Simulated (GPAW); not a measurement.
# Na2S (Fm-3m): changed settings of a GW run in GPAW

What do changed inputs do to GW on Na2S (Fm-3m)?

Method: PBE and many-body steps on it, plane waves, in GPAW 26.7.0.

The database entry behind the starting cell differs from later determinations by our own check (about 0.15 % long), so it need not match the best structure at ambient conditions.

## (1) Starting point

It takes space group Fm-3m (No. 225, cubic). Conventional cell: a = 6.547 Å, b = 6.547 Å, c = 6.547 Å, α = 90.00°, β = 90.00°, γ = 90.00°. Nearest to Na lie 4 S at 2.83 Å. Nearest to S lie 8 Na at 2.83 Å. Farther neighbours and most contacts between anions are not listed.

Coordinates:

```xyz
3
Lattice="0.0000 3.2735 3.2735 3.2735 0.0000 3.2735 3.2735 3.2735 0.0000" Properties=species:S:1:pos:R:3 pbc="T T T"
Na    1.6367    1.6367    1.6367
Na    4.9102    4.9102    4.9102
S     0.0000    0.0000    0.0000
```

The cell and positions come from the Crystallography Open Database and are kept as given unless a step says otherwise.

## (2) Base

This step: GPAW 26.7.0; G0W0 on PBE, plane waves, PAW.

G0W0 replaces the xc potential by the self-energy, built once from these orbitals. Only a window of levels is corrected, while the sums run over the empty bands that the input names.

run.py reads:

```python
import json
import numpy as np
from gpaw.mpi import world
from gpaw.response.g0w0 import G0W0

gw = G0W0('full.gpw',
    filename='gw',
    kpts=[0],
    bands=(8, 12),
    ecut=80,
    nbands=113,
    integrate_gamma='WS',
    mpa={'npoles': 4, 'wrange': [0, 40], 'varpi': 20.0, 'eta0': 0.01, 'eta_rest': 1.0, 'alpha': 1})
gw.calculate()
res = {mode: {k: v for k, v in r.items() if k != 'sigma_eskwn'}
       for mode, r in gw.all_results.items()}

if world.rank == 0:
    with open('result.json', 'w') as f:
        json.dump(res, f, default=lambda x: x.tolist())
```

On the command line:

```bash
$ mpirun -n 4 gpaw python run.py
```

Numbers of over 12 decimals in the logs are rounded to 6 here.

Log:

```text
Using integrator: PointIntegrator
FrequencyGridDescriptor(from 0.000+0.010j to 40.000+20.000j eV, 8 points)
Nonperiodic BCs:  [False False False]
Using integrator: PointIntegrator
FrequencyGridDescriptor(from 0.000+0.010j to 40.000+20.000j eV, 8 points)
Nonperiodic BCs:  [False False False]
  ___  _ _ _
 |   || | | |
 | | || | | |
 |__ ||_____|
 |___|

BZ k-points: Symmetries present (total): 48

  [... matrices ...]
64 k-points: 4 x 4 x 4 Monkhorst-Pack grid + [1/8,1/8,1/8]
8 k-points in the irreducible part of the Brillouin zone
       k-points in crystal coordinates                weights
   0:     0.00000000    0.00000000    0.00000000          1/64
   1:     0.25000000    0.25000000    0.00000000          6/64
   2:     0.25000000    0.25000000    0.25000000          8/64
   3:     0.50000000    0.25000000   -0.25000000          6/64
   4:     0.50000000    0.25000000    0.25000000         12/64
   5:     0.50000000    0.50000000    0.00000000          3/64
   6:     0.50000000    0.50000000    0.25000000         24/64
   7:     0.50000000    0.50000000    0.50000000          4/64

Distributing spins, k-points and bands (1 x 1 x 4) over 4 processes
Number of blocks: 1

Quasi particle states:
k-points (IBZ indices): [0]
Band range: (8, 12)
  [... matrices ...]
Computational parameters:
Plane wave cut-off: 80 eV
Number of bands: 113
Coulomb cutoff: None
Broadening: 0.1 eV

fxc modes: GW
Kernel: RPA
Using multipole approximation:
  Number of poles: 4
  Energy range: Re(E[-1]) = 1.470 Hartree
  Imaginary range: Im(E[-1]) = 0.735 Hartree
  Imaginary shift: Im(E[1]) = 0.037 Hartree
  Imaginary Origin shift: Im(E[0])= 0.000 Hartree
Summing all q:

Calculating screened Coulomb potential
No Coulomb truncation
FrequencyGridDescriptor(from 0.000+0.010j to 40.000+20.000j eV, 8 points)
Removing empty qpoint cache files...

Calculating chi0 body with:
    Ground state adapter containing:
    Number of spins: 1
    Number of kpoints: 64
    Number of irreducible kpoints: 8
    Number of completely occupied states: 10
    Number of partially occupied states: 10
    Occupied states memory: 2.109375 M / cpu

    Linear response parametrization:
    q_c: [0.0, 0.0, 0.0]
    Number of frequency points: 8
    Planewave cutoff: 80.0
    Number of bands: 113
    Number of planewaves: 113
    Broadening (eta): 1e-06
    comm.size: 4
    kncomm.size: 4
    blockcomm.size: 1

    Memory estimate of potentially large arrays:
        chi0_wGG: 1.558716 M / cpu
Integrating chi0 body.

Symmetries of q_c:
    Direct symmetries (Uq -> q): 48
    Indirect symmetries (TUq -> q): 0
In total 48 allowed symmetries.

  [... matrices ...]
8 groups of equivalent kpoints. 87.5% reduction.

Integral kind: response function
Integrating chi0 head and wings.

Symmetries of q_c:
    Direct symmetries (Uq -> q): 48
    Indirect symmetries (TUq -> q): 0
In total 48 allowed symmetries.

  [... matrices ...]
8 groups of equivalent kpoints. 87.5% reduction.

Integral kind: response function wings

Calculating chi0 body with:
    Ground state adapter containing:
    Number of spins: 1
    Number of kpoints: 64
    Number of irreducible kpoints: 8
    Number of completely occupied states: 10
    Number of partially occupied states: 10
    Occupied states memory: 2.109375 M / cpu

    Linear response parametrization:
[... the further q-points ...]

Results:
f:      Occupation numbers
eps:     KS-eigenvalues [eV]
vxc:     KS vxc [eV]
exx:     Exact exchange [eV]
sigma:   Self-energies [eV]
dsigma:  Self-energy derivatives
Z:       Renormalization factors
qp:      QP-energies [eV]

k-point 0 (0): (0.000, 0.000, 0.000)                GW
band       f     eps     vxc     exx   sigma  dsigma       Z      qp
                                                                   GW
   8   1.000   0.267 -13.995 -17.273   1.866  -0.322   0.756  -0.800
   9   1.000   0.267 -13.995 -17.273   1.866  -0.322   0.756  -0.800
  10   0.000   2.757  -8.303  -4.961  -2.816  -0.220   0.820   3.189
  11   0.000   7.994  -9.177  -4.697  -3.429  -0.252   0.799   8.833
```

Run time: 28 s. Hardware: 4 MPI ranks of Arm Neoverse V2, shared host; peak memory 1.1 GiB; 1.9 min of CPU time.

This step gave:

| Quantity | Value |
| --- | --- |
| G0W0 gap on the points computed | 3.989 eV |
| least direct G0W0 gap on the computed points | 3.989 eV |
| Z at the valence top | 0.7564 |
| Z at the conduction bottom | 0.8199 |
| starting gap on the mesh | 2.490 eV |
| k of the valence top | 0, 0, 0 |
| k of the conduction bottom | 0, 0, 0 |

The gap on the mesh goes from 2.49 eV to 3.99 eV, a correction of +1.50 eV.

## (3) Number of poles

run.py: that of step 2 with these lines changed.

```diff
@@ -12,3 +12,3 @@
     integrate_gamma='WS',
-    mpa={'npoles': 4, 'wrange': [0, 40], 'varpi': 20.0, 'eta0': 0.01, 'eta_rest': 1.0, 'alpha': 1})
+    mpa={'npoles': 2, 'wrange': [0, 60], 'varpi': 20.0, 'eta0': 0.01, 'eta_rest': 1.0, 'alpha': 1})
 gw.calculate()
```

On the command line:

```bash
$ mpirun -n 4 gpaw python run.py
```

Log:

```text
Using integrator: PointIntegrator
FrequencyGridDescriptor(from 0.000+0.010j to 60.000+20.000j eV, 4 points)
Nonperiodic BCs:  [False False False]
Using integrator: PointIntegrator
FrequencyGridDescriptor(from 0.000+0.010j to 60.000+20.000j eV, 4 points)
Nonperiodic BCs:  [False False False]
  ___  _ _ _
 |   || | | |
 | | || | | |
 |__ ||_____|
 |___|

BZ k-points: Symmetries present (total): 48

  [... matrices ...]
64 k-points: 4 x 4 x 4 Monkhorst-Pack grid + [1/8,1/8,1/8]
8 k-points in the irreducible part of the Brillouin zone
       k-points in crystal coordinates                weights
   0:     0.00000000    0.00000000    0.00000000          1/64
   1:     0.25000000    0.25000000    0.00000000          6/64
   2:     0.25000000    0.25000000    0.25000000          8/64
[...]
6:     0.50000000    0.50000000    0.25000000         24/64
   7:     0.50000000    0.50000000    0.50000000          4/64

Distributing spins, k-points and bands (1 x 1 x 4) over 4 processes
Number of blocks: 1

Quasi particle states:
k-points (IBZ indices): [0]
Band range: (8, 12)
  [... matrices ...]
Computational parameters:
Plane wave cut-off: 80 eV
Number of bands: 113
Coulomb cutoff: None
Broadening: 0.1 eV

fxc modes: GW
Kernel: RPA
Using multipole approximation:
  Number of poles: 2
  Energy range: Re(E[-1]) = 2.205 Hartree
  Imaginary range: Im(E[-1]) = 0.735 Hartree
  Imaginary shift: Im(E[1]) = 0.037 Hartree
  Imaginary Origin shift: Im(E[0])= 0.000 Hartree
Summing all q:

Calculating screened Coulomb potential
No Coulomb truncation
FrequencyGridDescriptor(from 0.000+0.010j to 60.000+20.000j eV, 4 points)
Removing empty qpoint cache files...

Calculating chi0 body with:
    Ground state adapter containing:
    Number of spins: 1
    Number of kpoints: 64
    Number of irreducible kpoints: 8
    Number of completely occupied states: 10
    Number of partially occupied states: 10
    Occupied states memory: 2.109375 M / cpu

    Linear response parametrization:
    q_c: [0.0, 0.0, 0.0]
    Number of frequency points: 4
    Planewave cutoff: 80.0
    Number of bands: 113
    Number of planewaves: 113
    Broadening (eta): 1e-06
    comm.size: 4
    kncomm.size: 4
    blockcomm.size: 1

    Memory estimate of potentially large arrays:
        chi0_wGG: 0.779358 M / cpu
Integrating chi0 body.

Symmetries of q_c:
    Direct symmetries (Uq -> q): 48
    Indirect symmetries (TUq -> q): 0
In total 48 allowed symmetries.

  [... matrices ...]
8 groups of equivalent kpoints. 87.5% reduction.

Integral kind: response function
Integrating chi0 head and wings.

Symmetries of q_c:
    Direct symmetries (Uq -> q): 48
    Indirect symmetries (TUq -> q): 0
In total 48 allowed symmetries.

  [... matrices ...]
8 groups of equivalent kpoints. 87.5% reduction.

Integral kind: response function wings

Calculating chi0 body with:
    Ground state adapter containing:
    Number of spins: 1
    Number of kpoints: 64
    Number of irreducible kpoints: 8
    Number of completely occupied states: 10
    Number of partially occupied states: 10
    Occupied states memory: 2.109375 M / cpu

    Linear response parametrization:
[... the further q-points ...]

Results:
f:      Occupation numbers
eps:     KS-eigenvalues [eV]
vxc:     KS vxc [eV]
exx:     Exact exchange [eV]
sigma:   Self-energies [eV]
dsigma:  Self-energy derivatives
Z:       Renormalization factors
qp:      QP-energies [eV]

k-point 0 (0): (0.000, 0.000, 0.000)                GW
band       f     eps     vxc     exx   sigma  dsigma       Z      qp
                                                                   GW
   8   1.000   0.267 -13.995 -17.273   1.819  -0.291   0.774  -0.862
   9   1.000   0.267 -13.995 -17.273   1.819  -0.291   0.774  -0.862
  10   0.000   2.757  -8.303  -4.961  -2.837  -0.205   0.830   3.176
  11   0.000   7.994  -9.177  -4.697  -3.427  -0.225   0.816   8.853
```

It took 21 s on 4 MPI ranks; peak memory 1.1 GiB; 84 s of CPU time.

This step gave:

* G0W0 gap on the points computed: 4.039 eV
* least direct G0W0 gap on the computed points: 4.039 eV
* Z at the valence top: 0.7744
* Z at the conduction bottom: 0.8296
* starting gap on the mesh: 2.490 eV
* k of the valence top: 0, 0, 0
* k of the conduction bottom: 0, 0, 0

Against G0W0 in GPAW (4×4×4 mesh, 113 bands, screening to 80 eV, multipole), the gap moves by +0.049 eV.

## (4) The runs together

Times are wall times on 4 MPI ranks of Arm Neoverse V2, shared host, good to a factor of about two.

```
            run   mesh  bands  screening cutoff (eV)  DFT gap (eV)  gap on the mesh (eV)  direct (eV)  time
           base  4×4×4    113                     80         2.490                 3.989        3.989  28 s
number of poles  4×4×4    113                     80         2.490                 4.039        4.039  21 s
```

## (5) Results

| Property | Result |
| --- | --- |
| base | 3.989 eV |
| number of poles | 4.039 eV |
| known limits | not at the basis limit |

What this shows: Number of poles: +0.049 eV against base. Bands and cutoff are finite, so the gap is not at the basis limit. The miss can reach some tenths of an eV and take either sign; the mesh is an error of its own. These stock PAW sets were not made for GW. In the G0W0 runs levels were corrected at 1 k point alone, so a gap called «on the mesh» is the least over those, and an edge elsewhere would be missed.

[Paths, hosts, dates, memory and timing lines, banners, echoed tables and standing remarks are left out of the program output.]

[Logs are printed without paths, hosts, clocks, repeated set-up lines and the standing remarks that a program may print on its own settings, such as how far it seeks lower states.]

[Runs of the session that timed out or met a known fault of the program may be left out.]

[Hosts, paths, dates, database ids (printed as entryN), source tags and the programs' standing remarks are cut or masked in the printed files.]
